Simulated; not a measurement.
# Optical response of PbS, part 2 of 2

Wanted: where PbS starts to absorb, how strongly, and its refractive index.

DFT, PBE, plane-wave PAW, default files, scalar-relativistic, independent-particle optical response without local fields.

So far. Step 2 (Ground state and bands): There is a gap, 0.42 eV on the path, so no carriers' term is needed. The cell is left with a pressure of 0.9 GPa and forces up to 0.01 eV/Å, as it stands unrelaxed at this level.

In doubt: the program warns that the response may not be converged on this k-mesh (step 4), which bears on dielectric and field responses.

### 3. Spectrum

The spectrum is a sum over vertical transitions between filled and empty bands at the fixed density, so many empty bands are needed.

This step: DFT, PBE, plane-wave PAW, default files, scalar-relativistic, independent-particle optical response without local fields.

File input.yaml:

```yaml
crystal:
  lattice:
    - [8.43319393, 0.0, 0.0]
    - [0.0, 4.23050716, 0.0]
    - [0.0, 0.0, 5.9824948]
  atoms:
    - { symbol: Pb, position: [0.37623506, 0.25, 0.25008876] }
    - { symbol: Pb, position: [0.87623506, 0.25, 0.24991124] }
    - { symbol: Pb, position: [0.62376494, 0.75, 0.74991124] }
    - { symbol: Pb, position: [0.12376494, 0.75, 0.75008876] }
    - { symbol: S, position: [0.62524366, 0.75, 0.25094903] }
    - { symbol: S, position: [0.12524366, 0.75, 0.24905097] }
    - { symbol: S, position: [0.37475634, 0.25, 0.74905097] }
    - { symbol: S, position: [0.87475634, 0.25, 0.75094903] }
kpoints:
  mp_grid: { grid: [3, 5, 4] }
scf:
  occupations: { method: fixed }
hamiltonian:
  xc: pbe
  pseudopotentials: { kind: paw }
output:
  optics:
    e_range: [0, 14]
    de: 0.05
    sigma: 0.1
    nscf_kmesh: { grid: [4, 6, 4] }
    bands: { spectra_wanted_up_to: 14 }
```

Started as:

```bash
dft run input.yaml --threads 4 --pin off --max-ram 8192MiB --backend cpu --events-out ev --progress --plain --runs-dir out
```

Numbers of over 12 decimals in the logs are rounded to 6 here.

What it wrote:

```text
[...]
Crystal: 8 atoms, lattice volume = 213.436 Å³
Basis set: ecut = 420 eV, 4169 PW (Γ)
Bands: 48, of which v1, the nominal top of the filled ones, is band 40 counted from 1 (39 counted from 0)
Symmetry: 8 space group operations
[...]
k-points: 18 of 60
[...]
SCF iter   1: F=—  HF=-51238.264202 eV  |F-HF|=—  |Δ(HF+E_count)|=         —  Δρ=8.26e-4  dr2=2.10e-3  ethr=1.77e-3  ⟨swp⟩=4.7  Hψ=3166  notcnv=0  defer=101
[...]
SCF iter   9: F=-51238.262927 eV  HF=-51238.262927 eV  |F-HF|=2.18e-11  |Δ(HF+E_count)|=  7.28e-12  Δρ=1.45e-8  dr2=5.21e-13  ethr=1.00e-12  ⟨swp⟩=11.4  Hψ=3677  notcnv=0
SCF 1 converged in 9 iterations: F = -51238.262927 eV  dr2 = 5.21e-13
[...]
NSCF: frozen V_eff on 36 k-points
output.optics: what the bands over the 112 summed would add to eps1, eps2 and the energy-loss function is held between a lower and an upper bound (8 Lanczos steps). eps1, eps2 and their loss function (loss_summed_bands) are given on every row as the summed bands alone make them. Along an axis, on a row where the two bounds hold the loss function to about 1 % of the greater of itself and 0.5 % of |1/eps|, its cell (loss_completed) is given, with the completed eps1 and eps2 that it is formed of (a cell that is left empty reads nan in the table and null in the record). The two bounds hold it so along every axis on all 281 rows up to 14.000 eV. [rest of the remark cut]
SCF converged after 9 iterations
Free energy (F): -51238.262927 eV
[...]
Internal energy: -51238.262927 eV  (E = F + TS)
E sigma→0 (E₀):  -51238.262927 eV
Fermi energy:    8.074095 eV
[...]
--- Band table (eV; the first three rows and the last of 18) ---
  k-point 0: bands = [... 36 lower, 6.2818, 6.2959, 7.3109, 7.3354, 9.5332, 9.5410, 10.5445, 10.5466, ... 4 higher]
  k-point 1: bands = [... 36 lower, 6.3495, 6.7868, 7.5254, 7.5498, 9.1099, 9.1120, 10.3127, 10.3148, ... 4 higher]
  k-point 2: bands = [... 36 lower, 6.4376, 6.4376, 8.0741, 8.0741, 8.5102, 8.5102, 10.0965, 10.0965, ... 4 higher]
  k-point 17: bands = [... 36 lower, 7.0906, 7.0906, 7.3342, 7.3342, 9.3315, 9.3315, 9.9526, 9.9526, ... 4 higher]
```

The job ended after 39 s (4 threads of AMD EPYC 9R45, shared host; peak memory 2.6 GiB; 2.3 min of CPU time).

Numbers from this step:

- electronic dielectric constant ε∞, mean over x, y and z (by symmetry where fewer were run): 17.02
- absorption onset, first axis (α over 10⁴ cm⁻¹, or the direct gap if that lies higher): 0.6469 eV
- main peak of Im epsilon, first axis: 3.002 eV
- photocurrent from vertical transitions in a film 500 nm thick on a perfect mirror (two passes), AM1.5G, no front reflection, all carriers collected: 61.05 mA/cm²
- least direct gap on the mesh: 0.4361 eV
- bands summed: 112
- spectra valid up to: 20.35 eV
- program's estimate of the k-sum error in Im epsilon: 0.2 %
- electrons in the f-sum: 55.97

The Im ε by photon energy; read off at these points:

```
photon energy (eV)  E ∥ x  E ∥ y  E ∥ z
               0.0      0      0      0
               0.5  0.802  0.768  0.782
               1.0   2.27   2.28   2.27
               1.5   4.94   4.98   4.93
               2.0   9.93   10.2   10.1
               2.5   22.3   22.8   22.3
               3.0   38.3   38.5   38.3
               3.5   18.4   18.4   18.4
               4.0   12.6   12.5   12.5
               4.5   7.81   7.83   7.82
               5.0   5.07   5.06   5.07
               5.5   3.86   3.82   3.86
               6.0   2.88   2.85   2.84
               6.5   2.57   2.52   2.51
               7.0   3.23   3.12   3.12
               7.5   1.99   2.01   2.07
               8.0   2.65   2.63   2.68
               8.5   4.39   4.35   4.36
               9.0   2.60   2.59   2.61
               9.5   2.64   2.66   2.66
              10.0   2.43   2.44   2.48
              10.5   2.03   2.06   2.06
              11.0   1.83   1.80   1.84
              11.5   1.68   1.67   1.69
              12.0   1.57   1.56   1.58
              12.5   1.24   1.25   1.26
              13.0  0.697  0.698  0.690
              13.5  0.589  0.588  0.588
              14.0  0.520  0.518  0.521
```

The Re ε by photon energy:

```
photon energy (eV)   E ∥ x   E ∥ y   E ∥ z
               0.0    17.0    17.1    17.0
               0.5    18.2    18.3    18.2
               1.0    19.2    19.4    19.2
               1.5    21.4    21.6    21.5
               2.0    23.4    23.7    23.5
               2.5    24.2    24.3    24.1
               3.0    6.10    5.60    6.04
               3.5   -9.50   -9.62   -9.57
               4.0   -6.80   -6.89   -6.79
               4.5   -6.64   -6.72   -6.63
               5.0   -4.87   -4.95   -4.89
               5.5   -3.27   -3.35   -3.33
               6.0   -2.23   -2.27   -2.25
               6.5   -1.03   -1.08   -1.05
               7.0  -0.388  -0.424  -0.340
               7.5   -1.32   -1.39   -1.33
               8.0   0.485   0.479   0.497
               8.5  -0.826  -0.815  -0.856
               9.0  -0.684  -0.757  -0.657
               9.5   -1.14   -1.12   -1.12
              10.0  -0.831  -0.784  -0.825
              10.5  -0.783  -0.813  -0.798
              11.0  -0.809  -0.833  -0.809
              11.5  -0.887  -0.880  -0.896
              12.0  -0.776  -0.769  -0.787
              12.5  -0.846  -0.824  -0.841
              13.0  -0.868  -0.885  -0.860
              13.5  -0.487  -0.490  -0.485
              14.0  -0.325  -0.323  -0.324
```

The loss function −Im 1/ε at q → 0 has structure finer than the step of the table below, so its rows give means over 0.5 eV, whole bins alone (the curve runs from 0 to 14 eV). Peaks (eV: height): E ∥ x 7.65: 0.526; E ∥ y 7.70: 0.528; E ∥ z 7.65: 0.526.

Table of loss function −Im 1/ε at q → 0 by energy loss; means over each step:

```
energy loss (eV)    E ∥ x    E ∥ y    E ∥ z
             0.5  0.00221  0.00211  0.00216
             1.0  0.00615  0.00606  0.00612
             1.5   0.0103   0.0102   0.0102
             2.0   0.0155   0.0154   0.0155
             2.5   0.0205   0.0205   0.0206
             3.0   0.0260   0.0260   0.0261
             3.5   0.0435   0.0432   0.0434
             4.0   0.0610   0.0607   0.0610
             4.5   0.0748   0.0740   0.0748
             5.0    0.104    0.102    0.103
             5.5    0.149    0.146    0.147
             6.0    0.219    0.216    0.219
             6.5    0.329    0.329    0.334
             7.0    0.301    0.310    0.315
             7.5    0.367    0.363    0.366
             8.0    0.372    0.376    0.368
             8.5    0.248    0.250    0.249
             9.0    0.341    0.342    0.342
             9.5    0.325    0.330    0.326
            10.0    0.377    0.378    0.374
            10.5    0.423    0.416    0.418
            11.0    0.456    0.455    0.452
            11.5    0.479    0.482    0.476
            12.0    0.506    0.510    0.504
            12.5    0.528    0.534    0.524
            13.0    0.583    0.576    0.582
            13.5    0.993    0.990    0.998
```

Refractive index n and extinction k against photon energy:

```
photon energy (eV)  n, E ∥ x  k, E ∥ x  n, E ∥ y  k, E ∥ y
               0.0      4.12         0      4.13         0
               0.5      4.27    0.0940      4.28    0.0897
               1.0      4.39     0.259      4.41     0.258
               1.5      4.66     0.530      4.68     0.532
               2.0      4.94      1.01      4.98      1.02
               2.5      5.34      2.09      5.36      2.12
               3.0      4.74      4.04      4.72      4.08
               3.5      2.37      3.89      2.36      3.90
               4.0      1.93      3.25      1.92      3.25
               4.5      1.34      2.91      1.34      2.92
               5.0      1.04      2.44      1.03      2.45
               5.5     0.945      2.04     0.930      2.05
               6.0     0.840      1.71     0.828      1.72
               6.5     0.932      1.38     0.913      1.38
               7.0      1.20      1.35      1.17      1.34
               7.5     0.732      1.36     0.727      1.38
               8.0      1.26      1.05      1.26      1.05
               8.5      1.35      1.63      1.34      1.62
               9.0      1.00      1.30     0.986      1.31
               9.5     0.931      1.42     0.940      1.41
              10.0     0.932      1.30     0.942      1.29
              10.5     0.836      1.22     0.836      1.23
              11.0     0.771      1.18     0.760      1.19
              11.5     0.713      1.18     0.711      1.18
              12.0     0.699      1.12     0.696      1.12
              12.5     0.574      1.08     0.580      1.08
              13.0     0.350     0.995     0.348      1.00
              13.5     0.372     0.791     0.371     0.792
              14.0     0.380     0.685     0.379     0.683
```

The reflectivity at normal incidence has structure finer than the step of the table below, so its rows give means over 0.5 eV, whole bins alone (the curve runs from 0 to 14 eV). Peaks (eV: height): E ∥ x 3.25: 65.7, 7.40: 43.4, 8.60: 37.0, 12.95: 51.0; E ∥ y 3.25: 65.8, 7.40: 43.5, 8.60: 36.6, 12.95: 51.2; E ∥ z 3.30: 65.7, 7.40: 42.1, 8.60: 36.7, 12.90: 51.2.

The reflectivity at normal incidence by photon energy; means over each step:

```
photon energy (eV)  E ∥ x (%)  E ∥ y (%)  E ∥ z (%)
               0.5       38.3       38.4       38.3
               1.0       39.7       39.9       39.7
               1.5       42.4       42.6       42.4
               2.0       46.1       46.3       46.2
               2.5       52.2       52.4       52.2
               3.0       61.2       61.5       61.3
               3.5       63.7       63.9       63.8
               4.0       60.1       60.3       60.2
               4.5       61.3       61.5       61.3
               5.0       58.7       59.1       58.8
               5.5       53.1       53.7       53.5
               6.0       46.6       47.2       47.0
               6.5       33.8       34.4       34.1
               7.0       28.5       28.1       27.4
               7.5       34.4       34.6       33.5
               8.0       19.3       19.2       19.2
               8.5       31.4       31.2       31.3
               9.0       29.9       30.3       29.6
               9.5       33.4       32.9       33.1
              10.0       32.1       31.7       31.9
              10.5       31.7       32.1       31.8
              11.0       31.8       32.2       31.9
              11.5       33.0       33.0       33.2
              12.0       33.9       33.8       34.0
              12.5       38.1       37.7       38.2
              13.0       48.1       48.3       48.5
              13.5       41.3       41.5       41.3
```

From ε follow the optical constants at some laser and lamp lines:

```
wavelength (nm)   n x    k x  R (%) x   1/α x   n y    k y  R (%) y   1/α y
           1550  4.31  0.191     38.9  647 nm  4.33  0.189     39.1  653 nm
           1064  4.46  0.333     40.4  254 nm  4.48  0.333     40.6  254 nm
            800  4.70  0.567     42.7  112 nm  4.72  0.570     42.8  112 nm
            450  5.28  2.913     55.9   12 nm  5.29  2.950     56.2   12 nm
            405  4.42  4.261     62.8  7.6 nm  4.39  4.292     63.0  7.5 nm
            365  2.64  4.112     65.0  7.1 nm  2.62  4.124     65.2  7.0 nm
            248  1.04  2.440     58.9  8.1 nm  1.03  2.452     59.3  8.0 nm
```

In reflection the computed colour is faintly blue: x = 0.297, y = 0.313, luminous reflectivity 49 %.

The f-sum over the summed bands holds 56.0 of the cell's 80 electrons outside the frozen cores, 44 of which lie in bands more than 12 eV below the Fermi level, whose transitions come at higher energies. Up to 14 eV the strength has a mean oscillator energy of 3.8 eV, well above the main peak, so higher transitions carry much of it.

### 4. Static response with local fields

A static field by perturbation theory: the induced potential is included, and the Born charges come with it.

This step: DFT, PBE, plane-wave PAW, default files, scalar-relativistic, static field response by perturbation theory with local fields.

Changes to input.yaml since step 3:

```diff
@@ -21,8 +21,2 @@
   pseudopotentials: { kind: paw }
-output:
-  optics:
-    e_range: [0, 14]
-    de: 0.05
-    sigma: 0.1
-    nscf_kmesh: { grid: [4, 6, 4] }
-    bands: { spectra_wanted_up_to: 14 }
+dielectric: {}
```

What it wrote:

```text
[...]
Crystal: 8 atoms, lattice volume = 213.436 Å³
Basis set: ecut = 420 eV, 4169 PW (Γ), exchange–correlation on 120×60×80 points (8 copies of the dense FFT grid, shifted against one another)
Bands: 48, of which v1, the nominal top of the filled ones, is band 40 counted from 1 (39 counted from 0)
Symmetry: 8 space group operations
k-points: 31 of 60 (irreducible under 1 space group operation, time reversal used)
[...]
SCF iter   1: F=—  HF=-51238.263551 eV  |F-HF|=—  |Δ(HF+E_count)|=         —  Δρ=8.30e-4  dr2=2.11e-3  ethr=1.77e-3  ⟨swp⟩=4.7  Hψ=5409  notcnv=0  defer=170
[...]
SCF iter   8: F=-51238.262965 eV  HF=-51238.262965 eV  |F-HF|=1.46e-11  |Δ(HF+E_count)|=  1.46e-11  Δρ=8.74e-8  dr2=2.67e-11  ethr=1.00e-12  ⟨swp⟩=11.3  Hψ=6422  notcnv=0
SCF 1 converged in 8 iterations: F = -51238.262965 eV  dr2 = 2.67e-11
[...]
DFPT response loops at Γ: preconditioner auto → Resta (q_TF=auto, 2.317 Å⁻¹)  ε∞=11.7 (no band partly filled); β = 1.00, the filter's whole step (`scf.mixing.beta` (0.50) is not read by the response loops at its default; to damp them type it under 1.00, their step now; it binds the ground state too); Broyden in place of MSR1
── the response to a field inside a basis, on 8×14×10 k-points: an SCF that follows is theirs, and a resumed run solves both again ──
Bands: 41, of which v1, the nominal top of the filled ones, is band 40 counted from 1 (39 counted from 0)
k-points: 140
[...]
Eigensolver: Dense (140 Hₖ)
SCF iter   1: F=—  HF=-51238.088243 eV  |F-HF|=—  |Δ(HF+E_count)|=         —  Δρ=4.38e-4  dr2=1.90e-4  ethr=1.00e-1
[...]
SCF iter   5: F=-51238.088343 eV  HF=-51238.088343 eV  |F-HF|=8.72e-9  |Δ(HF+E_count)|=   1.39e-7  Δρ=1.67e-6  dr2=8.97e-9  ethr=2.02e-10
SCF 1 converged in 5 iterations: F = -51238.088343 eV  dr2 = 8.97e-9
[...]
WARN: field response: inside a basis, on 8×14×10 points, no mesh in reach settles it: take ε∞, Z* and everything formed from them with what they may err, as stated (eps_inf_uncertainty, zstar_uncertainty_e), and compare with field_mesh: kpoints on a denser kpoints.mp_grid
SCF converged after 8 iterations
Free energy (F): -51238.262965 eV
[...]
Internal energy: -51238.262965 eV  (E = F + TS)
E sigma→0 (E₀):  -51238.262965 eV
Fermi energy:    8.074091 eV
[...]
--- Band table (eV; the first three rows and the last of 31) ---
  k-point 0: bands = [... 36 lower, 6.2818, 6.2959, 7.3109, 7.3354, 9.5332, 9.5410, 10.5445, 10.5466, ... 4 higher]
  k-point 1: bands = [... 36 lower, 6.3495, 6.7868, 7.5254, 7.5498, 9.1099, 9.1120, 10.3127, 10.3148, ... 4 higher]
  k-point 2: bands = [... 36 lower, 6.4376, 6.4376, 8.0741, 8.0741, 8.5102, 8.5102, 10.0965, 10.0965, ... 4 higher]
  k-point 30: bands = [... 36 lower, 6.7029, 6.7502, 7.0277, 7.2437, 9.9812, 10.0356, 10.1517, 10.4996, ... 4 higher]
--- Dielectric response (ions clamped): 3 representative field directions + reference, inside a basis on a mesh of 1120 k-points (Σ response iterations 15) ---
  ε∞ (high-frequency dielectric tensor):
       16.340460     0.000000     0.000000
        0.000000    16.450619     0.000000
        0.000000     0.000000    16.332176
  Born effective charges Z* (e; rows j = field, columns β = displacement):
    site 0:
         4.38613   -0.00000    0.01814
        -0.00000    4.43543    0.00000
         0.01635    0.00000    4.38824
    site 1:
         4.38613   -0.00000   -0.01814
        -0.00000    4.43543    0.00000
        -0.01635    0.00000    4.38824
    site 2:
         4.38613   -0.00000    0.01814
         0.00000    4.43543    0.00000
         0.01635    0.00000    4.38824
    site 3:
         4.38613   -0.00000   -0.01814
         0.00000    4.43543    0.00000
        -0.01635    0.00000    4.38824
    site 4:
        -4.38613   -0.00000    0.00103
         0.00000   -4.43543    0.00000
         0.00372    0.00000   -4.38824
    site 5:
        -4.38613   -0.00000   -0.00103
         0.00000   -4.43543    0.00000
        -0.00372    0.00000   -4.38824
    site 6:
        -4.38613    0.00000    0.00103
        -0.00000   -4.43543    0.00000
         0.00372    0.00000   -4.38824
    site 7:
        -4.38613    0.00000   -0.00103
        -0.00000   -4.43543    0.00000
        -0.00372    0.00000   -4.38824
  Z* charge neutrality: 5.512e-2 e pre-enforcement
  solved inside a basis spanned on kpoints, on 8×14×10 k-points transformed towards the longest dipole, which do not settle them: ε∞ is read to err by 4.4e-1, Z* by 4.2e-1 e (field_mesh: kpoints solves on kpoints); Z* is corrected for what the basis lacks
```

Elapsed: 43 s, on 4 threads; peak memory 2.5 GiB.

Numbers from this step:

```
electronic dielectric constant ε∞, mean over x, y and z (by symmetry where fewer were run) : 16.37
```

ε∞ with local fields:

```
16.34  0.00  0.00
 0.00 16.45  0.00
 0.00  0.00 16.33
```

Diagonal elements. Born, by row:

```
atom  Z*xx (e)  Z*yy (e)  Z*zz (e)
 Pb1     4.386     4.435     4.388
 Pb2     4.386     4.435     4.388
 Pb3     4.386     4.435     4.388
 Pb4     4.386     4.435     4.388
  S5    -4.386    -4.435    -4.388
  S6    -4.386    -4.435    -4.388
  S7    -4.386    -4.435    -4.388
  S8    -4.386    -4.435    -4.388
```

Mean Born charges are Pb +4.40 and S -4.40, against formal valences of +2 and -2. That of Pb exceeds its valence by 120 %, the mark of charge moving along hybridised bonds as the atoms shift.

### 5. Results

| Item | Value |
| --- | --- |
| gap on the path | 0.423 eV |
| least direct gap on the path | 0.436 eV |
| electronic dielectric constant ε∞, mean over x, y and z (by symmetry where fewer were run) (independent particles) | 17.0 |
| absorption onset, first axis (α over 10⁴ cm⁻¹, or the direct gap if that lies higher) | 0.647 eV |
| main peak of Im epsilon, first axis | 3.00 eV |
| photocurrent from vertical transitions in a film 500 nm thick on a perfect mirror (two passes), AM1.5G, no front reflection, all carriers collected | 61.1 mA/cm² |
| electronic dielectric constant ε∞, mean over x, y and z (by symmetry where fewer were run) (static response with local fields) | 16.4 |

At this level (PBE, independent particles) PbS has a mean ε∞ = 17.0 (16.4 with local fields) and n = 4.31 at 1550 nm (E ∥ x); absorption sets in near 0.6 eV, and Im ε peaks at 3.0 eV (E ∥ x). The gap on the path, 0.42 eV, is indirect by a hair: the least direct gap lies 13 meV higher. The absorption coefficient passes 10⁴ cm⁻¹ at 0.65 eV, in the infrared, so it absorbs across the visible. Distinct maxima of Im ε, read by a parabola through the highest points, lie at 3.00 eV (38) and 8.45 eV (4.5) for E ∥ x. The static values by axis are 16.99 (x), 17.09 (y), 16.99 (z). The f-sum over the summed bands holds 56.0 of the cell's 80 electrons outside the frozen cores, 44 of which lie in bands more than 12 eV below the Fermi level, whose transitions come at higher energies. Up to 14 eV the strength has a mean oscillator energy of 3.8 eV, well above the main peak, so higher transitions carry much of it. In reflection the computed colour is faintly blue: x = 0.297, y = 0.313, luminous reflectivity 49 %. With local fields and the functional's kernel the static response is 16.4 against 17.0 for independent particles (-4 %). In the base spectrum excitons and phonon-assisted transitions are missing, and so are local fields; PBE gaps are as a rule too small, which pulls the onset down and ε∞ up, while the missing spin-orbit coupling works the other way with such heavy atoms. In the base run ε includes the program's bounded estimate of what the bands above those summed add. Spin-orbit coupling is left out although heavy atoms are present. Besides steps told in other documents, this task had 1 step that ran out of time; those not told in a step above aren't shown.

[Logs are printed without paths, hosts, clocks, repeated set-up lines and the standing remarks that a program may print on its own settings, such as how far it seeks lower states.]

[Hosts, paths, dates, database ids (printed as entryN), source tags and the programs' standing remarks are cut or masked in the printed files.]
